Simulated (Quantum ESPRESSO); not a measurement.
# Monolayer SrPb2N2: surface electronic structure, part 8 of 10

How far below the vacuum do the levels of monolayer SrPb2N2 lie, and where along the normal do they sit?

Quantum ESPRESSO 7.5; DFT, PBEsol, plane waves, ultrasoft GBRV pseudopotentials, scalar-relativistic (the session's first sound run).

So far. Step 2 (The crystal that the slab is cut from): At this level the gap is 0.32 eV on the k-mesh of the self-consistent run, which can miss the band edges. Step 10 (With spin–orbit coupling): On this path the gap is indirect, 1.55 eV, with the valence top between K and Γ and the conduction bottom at Γ. The least direct gap is 1.58 eV.

**11. Constant-energy maps: self-consistent run**

This step: DFT, PBEsol, plane waves, ultrasoft GBRV pseudopotentials, scalar-relativistic (Quantum ESPRESSO 7.5).

Analysers record intensity over the zone at fixed energy, so the same weights are taken on a square grid of wave vectors.

The input, scf.in:

```
&control
  calculation = 'scf'
  prefix = 'pes'
  outdir = './tmp'
  pseudo_dir = './pp'
  tprnfor = .true.
/
&system
  ibrav = 0
  nat = 5
  ntyp = 3
  ecutwfc = 40.0
  ecutrho = 200.0
  occupations = 'smearing'
  nbnd = 32
  smearing = 'fd'
  degauss = 0.00147
/
&electrons
  conv_thr = 3e-08
  mixing_beta = 0.3
  electron_maxstep = 120
  mixing_mode = 'local-TF'
/
ATOMIC_SPECIES
Pb 207.2000 pb_pbesol_v1.uspp.F.UPF
N 14.0070 n_pbesol_v1.2.uspp.F.UPF
Sr 87.6200 sr_pbesol_v1.uspp.F.UPF
CELL_PARAMETERS angstrom
 3.504228780 0.000000000 0.000000000
 -1.752114390 3.034751150 0.000000000
 0.000000000 0.000000000 20.807360460
ATOMIC_POSITIONS crystal
Pb 0.333333330 0.666666670 0.638475230
N 0.666666670 0.333333330 0.577171420
Sr 0.000000000 0.000000000 0.500000000
N 0.333333330 0.666666670 0.422828580
Pb 0.666666670 0.333333330 0.361524770
K_POINTS automatic
12 12 1 0 0 0
```

The run is started by

```
$ OMP_NUM_THREADS=1 mpirun -n 4 pw.x -nk 4 -in scf.in > scf.out
```

Log:

```text
[banner, memory and clock lines left out]
Program PWSCF v.7.5 starts

          URL

     Message from routine setup:
     using ibrav=0 with symmetry is DISCOURAGED, use correct ibrav instead

     G-vector sticks info

     bravais-lattice index     =            0
     lattice parameter (alat)  =       6.6220  a.u.
     unit-cell volume          =    1493.2383 (a.u.)^3
     number of atoms/cell      =            5
     number of atomic types    =            3
     number of electrons       =        48.00
     number of Kohn-Sham states=           32
     kinetic-energy cutoff     =      40.0000  Ry
     charge density cutoff     =     200.0000  Ry
     scf convergence threshold =      3.0E-08
     mixing beta               =       0.3000
     number of iterations used =            8  local-TF  mixing
     Exchange-correlation= SLA  PW   PSX  PSC
                           (   1   4  10   8   0   0   0)

     celldm(1)=   6.622033  celldm(2)=   0.000000  celldm(3)=   0.000000
     celldm(4)=   0.000000  celldm(5)=   0.000000  celldm(6)=   0.000000

     crystal axes: (cart. coord. in units of alat)
               a(1) = (   1.000000   0.000000   0.000000 )
               a(2) = (  -0.500000   0.866025   0.000000 )
               a(3) = (   0.000000   0.000000   5.937786 )

     reciprocal axes: (cart. coord. in units 2 pi/alat)
               b(1) = (  1.000000  0.577350 -0.000000 )
               b(2) = (  0.000000  1.154701  0.000000 )
               b(3) = (  0.000000 -0.000000  0.168413 )

     PseudoPot. # 1 for Pb read from file:
     ./pp/pb_pbesol_v1.uspp.F.UPF
     Pseudo is Ultrasoft + core correction, Zval = 14.0
     Generated by new atomic code, or converted to UPF format
     Using radial grid of  899 points,  6 beta functions with:
                l(1) =   0
                l(2) =   0
                l(3) =   1
                l(4) =   1
                l(5) =   2
                l(6) =   2
     Q(r) pseudized with  6 coefficients,  rinner =    1.000   1.000   1.000
                                                       1.000   1.000

     PseudoPot. # 2 for N  read from file:
     ./pp/n_pbesol_v1.2.uspp.F.UPF
     Pseudo is Ultrasoft + core correction, Zval =  5.0
     Generated by new atomic code, or converted to UPF format
     Using radial grid of  729 points,  4 beta functions with:
                l(1) =   0
                l(2) =   0
                l(3) =   1
                l(4) =   1
     Q(r) pseudized with  8 coefficients,  rinner =    0.900   0.900   0.900

     PseudoPot. # 3 for Sr read from file:
     ./pp/sr_pbesol_v1.uspp.F.UPF
     Pseudo is Ultrasoft + core correction, Zval = 10.0
     Generated by new atomic code, or converted to UPF format
     Using radial grid of  883 points,  6 beta functions with:
                l(1) =   0
                l(2) =   0
                l(3) =   1
                l(4) =   1
                l(5) =   2
                l(6) =   2
     Q(r) pseudized with  6 coefficients,  rinner =    1.400   1.400   1.400
                                                       1.400   1.400

     atomic species   valence    mass     pseudopotential
     Pb               14.00   207.20000     Pb( 1.00)
     N                 5.00    14.00700     N ( 1.00)
     Sr               10.00    87.62000     Sr( 1.00)

     12 Sym. Ops., with inversion, found

   Cartesian axes

     site n.     atom                  positions (alat units)
         1        Pb     tau(   1) = (  -0.0000000   0.5773503   3.7911293  )
         2        N      tau(   2) = (   0.5000000   0.2886751   3.4271204  )
         3        Sr     tau(   3) = (   0.0000000   0.0000000   2.9688930  )
         4        N      tau(   4) = (  -0.0000000   0.5773503   2.5106656  )
         5        Pb     tau(   5) = (   0.5000000   0.2886751   2.1466567  )

     number of k points=    19  Fermi-Dirac smearing, width (Ry)=  0.0015
                       cart. coord. in units 2pi/alat
        k(    1) = (   0.0000000   0.0000000   0.0000000), wk =   0.0138889
        k(    2) = (   0.0000000   0.0962250   0.0000000), wk =   0.0833333
        k(    3) = (   0.0000000   0.1924501   0.0000000), wk =   0.0833333
        k(    4) = (   0.0000000   0.2886751   0.0000000), wk =   0.0833333
        k(    5) = (   0.0000000   0.3849002   0.0000000), wk =   0.0833333
        k(    6) = (   0.0000000   0.4811252   0.0000000), wk =   0.0833333
        k(    7) = (   0.0000000  -0.5773503   0.0000000), wk =   0.0416667
        k(    8) = (   0.0833333   0.1443376   0.0000000), wk =   0.0833333
        k(    9) = (   0.0833333   0.2405626   0.0000000), wk =   0.1666667
        k(   10) = (   0.0833333   0.3367877   0.0000000), wk =   0.1666667
        k(   11) = (   0.0833333   0.4330127   0.0000000), wk =   0.1666667
        k(   12) = (   0.0833333   0.5292377   0.0000000), wk =   0.1666667
        k(   13) = (   0.1666667   0.2886751   0.0000000), wk =   0.0833333
        k(   14) = (   0.1666667   0.3849002   0.0000000), wk =   0.1666667
        k(   15) = (   0.1666667   0.4811252   0.0000000), wk =   0.1666667
        k(   16) = (   0.1666667   0.5773503   0.0000000), wk =   0.0833333
        k(   17) = (   0.2500000   0.4330127   0.0000000), wk =   0.0833333
        k(   18) = (   0.2500000   0.5292377   0.0000000), wk =   0.1666667
        k(   19) = (   0.3333333   0.5773503   0.0000000), wk =   0.0277778

     Dense  grid:    71295 G-vectors     FFT dimensions: (  30,  30, 180)

     Smooth grid:    51057 G-vectors     FFT dimensions: (  27,  27, 160)

     Check: negative core charge=   -0.000006

     Initial potential from superposition of free atoms

     starting charge      47.9650, renormalised to      48.0000

     negative rho (up, down):  9.423E-02 0.000E+00
     Starting wfcs are   39 randomized atomic wfcs

     per-process dynamical memory:    70.6 Mb

     Self-consistent Calculation

     iteration #  1     ecut=    40.00 Ry     beta= 0.30
     Davidson diagonalization with overlap
     ethr =  1.00E-02,  avg # of iterations =  2.2

     negative rho (up, down):  9.172E-02 0.000E+00

     total energy              =    -438.20977543 Ry
     estimated scf accuracy    <       3.05526464 Ry

     iteration #  2     ecut=    40.00 Ry     beta= 0.30
     Davidson diagonalization with overlap
     ethr =  6.37E-03,  avg # of iterations =  1.0

     negative rho (up, down):  9.063E-02 0.000E+00

     total energy              =    -437.99223119 Ry
     estimated scf accuracy    <       1.30110613 Ry

     iteration #  3     ecut=    40.00 Ry     beta= 0.30
[...]
estimated scf accuracy    <       0.04613173 Ry

     iteration #  7     ecut=    40.00 Ry     beta= 0.30
     Davidson diagonalization with overlap
     ethr =  7.69E-05,  avg # of iterations =  4.2

     negative rho (up, down):  9.696E-02 0.000E+00

     total energy              =    -438.08269615 Ry
     estimated scf accuracy    <       0.01397577 Ry

     iteration #  8     ecut=    40.00 Ry     beta= 0.30
     Davidson diagonalization with overlap
     ethr =  2.91E-05,  avg # of iterations =  3.7

     negative rho (up, down):  9.601E-02 0.000E+00

     total energy              =    -438.08109388 Ry
     estimated scf accuracy    <       0.00590743 Ry

     iteration #  9     ecut=    40.00 Ry     beta= 0.30
     Davidson diagonalization with overlap
     ethr =  1.23E-05,  avg # of iterations =  6.2

     negative rho (up, down):  9.962E-02 0.000E+00

     total energy              =    -438.08159370 Ry
     estimated scf accuracy    <       0.00136627 Ry

     iteration # 10     ecut=    40.00 Ry     beta= 0.30
     Davidson diagonalization with overlap
     ethr =  2.85E-06,  avg # of iterations =  6.1

     negative rho (up, down):  1.014E-01 0.000E+00

     total energy              =    -438.08172953 Ry
     estimated scf accuracy    <       0.00098489 Ry

     iteration # 11     ecut=    40.00 Ry     beta= 0.30
     Davidson diagonalization with overlap
     ethr =  2.05E-06,  avg # of iterations =  4.3

     negative rho (up, down):  9.962E-02 0.000E+00

     total energy              =    -438.08176493 Ry
     estimated scf accuracy    <       0.00033778 Ry

     iteration # 12     ecut=    40.00 Ry     beta= 0.30
     Davidson diagonalization with overlap
     ethr =  7.04E-07,  avg # of iterations =  3.2

     negative rho (up, down):  9.769E-02 0.000E+00

     total energy              =    -438.08181254 Ry
     estimated scf accuracy    <       0.00003566 Ry

     iteration # 13     ecut=    40.00 Ry     beta= 0.30
     Davidson diagonalization with overlap
     ethr =  7.43E-08,  avg # of iterations =  8.9

     negative rho (up, down):  9.806E-02 0.000E+00

     total energy              =    -438.08184879 Ry
     estimated scf accuracy    <       0.00000697 Ry

     iteration # 14     ecut=    40.00 Ry     beta= 0.30
     Davidson diagonalization with overlap
     ethr =  1.45E-08,  avg # of iterations =  5.6

     negative rho (up, down):  9.846E-02 0.000E+00

     total energy              =    -438.08185254 Ry
     estimated scf accuracy    <       0.00000240 Ry

     iteration # 15     ecut=    40.00 Ry     beta= 0.30
     Davidson diagonalization with overlap
     ethr =  4.99E-09,  avg # of iterations =  2.8

     negative rho (up, down):  9.858E-02 0.000E+00

     total energy              =    -438.08185266 Ry
     estimated scf accuracy    <       0.00000037 Ry

     iteration # 16     ecut=    40.00 Ry     beta= 0.30
     Davidson diagonalization with overlap
     ethr =  7.62E-10,  avg # of iterations =  6.8

     negative rho (up, down):  9.851E-02 0.000E+00

     total energy              =    -438.08185301 Ry
     estimated scf accuracy    <       0.00000006 Ry

     iteration # 17     ecut=    40.00 Ry     beta= 0.30
     Davidson diagonalization with overlap
     ethr =  1.21E-10,  avg # of iterations =  4.2

     negative rho (up, down):  9.853E-02 0.000E+00

     End of self-consistent calculation

          k = 0.0000 0.0000 0.0000 (  6415 PWs)   bands (ev):

   -31.2597 -14.3506 -14.0262 -14.0260 -14.0235 -14.0235 -14.0211 -14.0211
   -13.8251 -13.8251 -13.8228 -13.8228 -12.9274 -12.9274 -11.9337 -10.7215
    -5.2748  -5.0030   0.4158   0.8907   0.8907   1.4677   1.4677   1.7651
     3.4352   4.0363   6.0363   6.5381   6.5430   7.4829   7.8474   7.8474

          k = 0.0000 0.0962 0.0000 (  6441 PWs)   bands (ev):

   -31.2508 -14.3412 -14.0544 -14.0390 -14.0061 -14.0037 -14.0016 -13.9976
   -13.8459 -13.8288 -13.8255 -13.8039 -13.0840 -12.9439 -11.7453 -10.6912
    -5.2119  -5.0046   0.4113   0.6760   0.8610   1.1246   1.3891   1.8145
     3.8583   4.1591   6.1605   6.5747   6.6304   7.5689   7.6018   7.9957

          k = 0.0000 0.1925 0.0000 (  6413 PWs)   bands (ev):

   -31.2261 -14.3318 -14.1232 -14.0528 -13.9681 -13.9603 -13.9589 -13.9561
   -13.8913 -13.8385 -13.8325 -13.7338 -13.3785 -12.9884 -11.3332 -10.6007
    -5.0802  -4.9958  -0.0594   0.3221   0.7585   1.0269   1.1996   1.6848
     4.4096   4.7409   6.2765   6.5802   6.8399   7.1400   7.4575   7.6972

          k = 0.0000 0.2887 0.0000 (  6388 PWs)   bands (ev):

   -31.1921 -14.3634 -14.2342 -14.0697 -13.9670 -13.9407 -13.8995 -13.8939
   -13.8903 -13.8457 -13.8382 -13.6349 -13.5973 -13.0477 -10.8359 -10.4463
    -5.0686  -4.9087  -0.7246  -0.0344   0.5709   0.9927   1.0782   1.5496
     4.7467   5.1551   5.8473   5.9496   6.6427   7.1841   7.5735   8.0044

          k = 0.0000 0.3849 0.0000 (  6356 PWs)   bands (ev):

[...]
k = 0.0000 0.4811 0.0000 (  6362 PWs)   bands (ev):

[...]
k = 0.0000-0.5774 0.0000 (  6354 PWs)   bands (ev):

[...]
k = 0.0833 0.1443 0.0000 (  6429 PWs)   bands (ev):

[...]
k = 0.0833 0.2406 0.0000 (  6382 PWs)   bands (ev):

[...]
k = 0.0833 0.3368 0.0000 (  6377 PWs)   bands (ev):

[...]
k = 0.0833 0.4330 0.0000 (  6369 PWs)   bands (ev):

[...]
k = 0.0833 0.5292 0.0000 (  6370 PWs)   bands (ev):

[...]
k = 0.1667 0.2887 0.0000 (  6373 PWs)   bands (ev):

[...]
k = 0.1667 0.3849 0.0000 (  6377 PWs)   bands (ev):

[...]
k = 0.1667 0.4811 0.0000 (  6385 PWs)   bands (ev):

[...]
k = 0.1667 0.5774 0.0000 (  6374 PWs)   bands (ev):

[...]
k = 0.2500 0.4330 0.0000 (  6391 PWs)   bands (ev):

[...]
k = 0.2500 0.5292 0.0000 (  6359 PWs)   bands (ev):

   -31.1105 -14.5099 -14.3800 -14.0436 -13.9772 -13.9503 -13.9312 -13.8839
   -13.8516 -13.8376 -13.8132 -13.7083 -13.5270 -13.2461  -9.7892  -9.5383
    -5.1728  -5.0923  -1.3104  -0.9434  -0.2807   0.0528   1.0289   1.1296
     4.4903   4.6015   5.8464   6.1227   6.6655   7.3367   7.9856   8.2669

          k = 0.3333 0.5774 0.0000 (  6348 PWs)   bands (ev):

   -31.1058 -14.4382 -14.4382 -14.0472 -13.9440 -13.9092 -13.9092 -13.8855
   -13.8812 -13.8497 -13.8497 -13.6593 -13.6593 -13.2291  -9.5938  -9.5938
    -5.1283  -5.1283  -1.5294  -0.8913  -0.1407  -0.1407   1.0686   1.0686
     4.5055   4.7815   5.6437   5.6437   7.2342   7.2342   8.2445   8.2445

     the Fermi energy is     3.0149 ev

!    total energy              =    -438.08185303 Ry
     estimated scf accuracy    <       0.00000003 Ry
     smearing contrib. (-TS)   =      -0.00000000 Ry
     internal energy E=F+TS    =    -438.08185303 Ry

     The total energy is F=E-TS. E is the sum of the following terms:
     one-electron contribution =   -1900.98498008 Ry
     hartree contribution      =     969.53248601 Ry
     xc contribution           =    -155.00635326 Ry
     ewald contribution        =     648.37699430 Ry

     convergence has been achieved in  17 iterations

     negative rho (up, down):  9.853E-02 0.000E+00

     Forces acting on atoms (cartesian axes, Ry/au):

     atom    1 type  1   force =     0.00000000    0.00000000    0.00454760
     atom    2 type  2   force =     0.00000000   -0.00000000   -0.00060783
     atom    3 type  3   force =     0.00000000    0.00000000    0.00000000
     atom    4 type  2   force =     0.00000000    0.00000000    0.00060783
     atom    5 type  1   force =     0.00000000    0.00000000   -0.00454760

     Total force =     0.006488     Total SCF correction =     0.000146

     XML data file, charge density, pseudopotentials, collected wavefunctions

                                        0.00s GPU  (     465 calls)
```

Wall time 50 s (4 MPI ranks of Arm Neoverse V1, shared host); 3.2 min of CPU time.

Numbers from this step:

* free energy: -5960.4073 eV
* Fermi energy: 3.015 eV
* gap on the k-mesh: 1.621 eV

(Part 8 of 10 ends here.)

[Logs are printed without paths, hosts, clocks, repeated set-up lines and the standing remarks that a program may print on its own settings, such as how far it seeks lower states.]

[Hosts, paths, dates, database ids (printed as entryN), source tags and the programs' standing remarks are cut or masked in the printed files.]

[Maps of the electrostatic potential energy from the unnamed code leave out the sawtooth potential of an applied field or a dipole correction, so their vacuum need not be flat; work functions include it.]
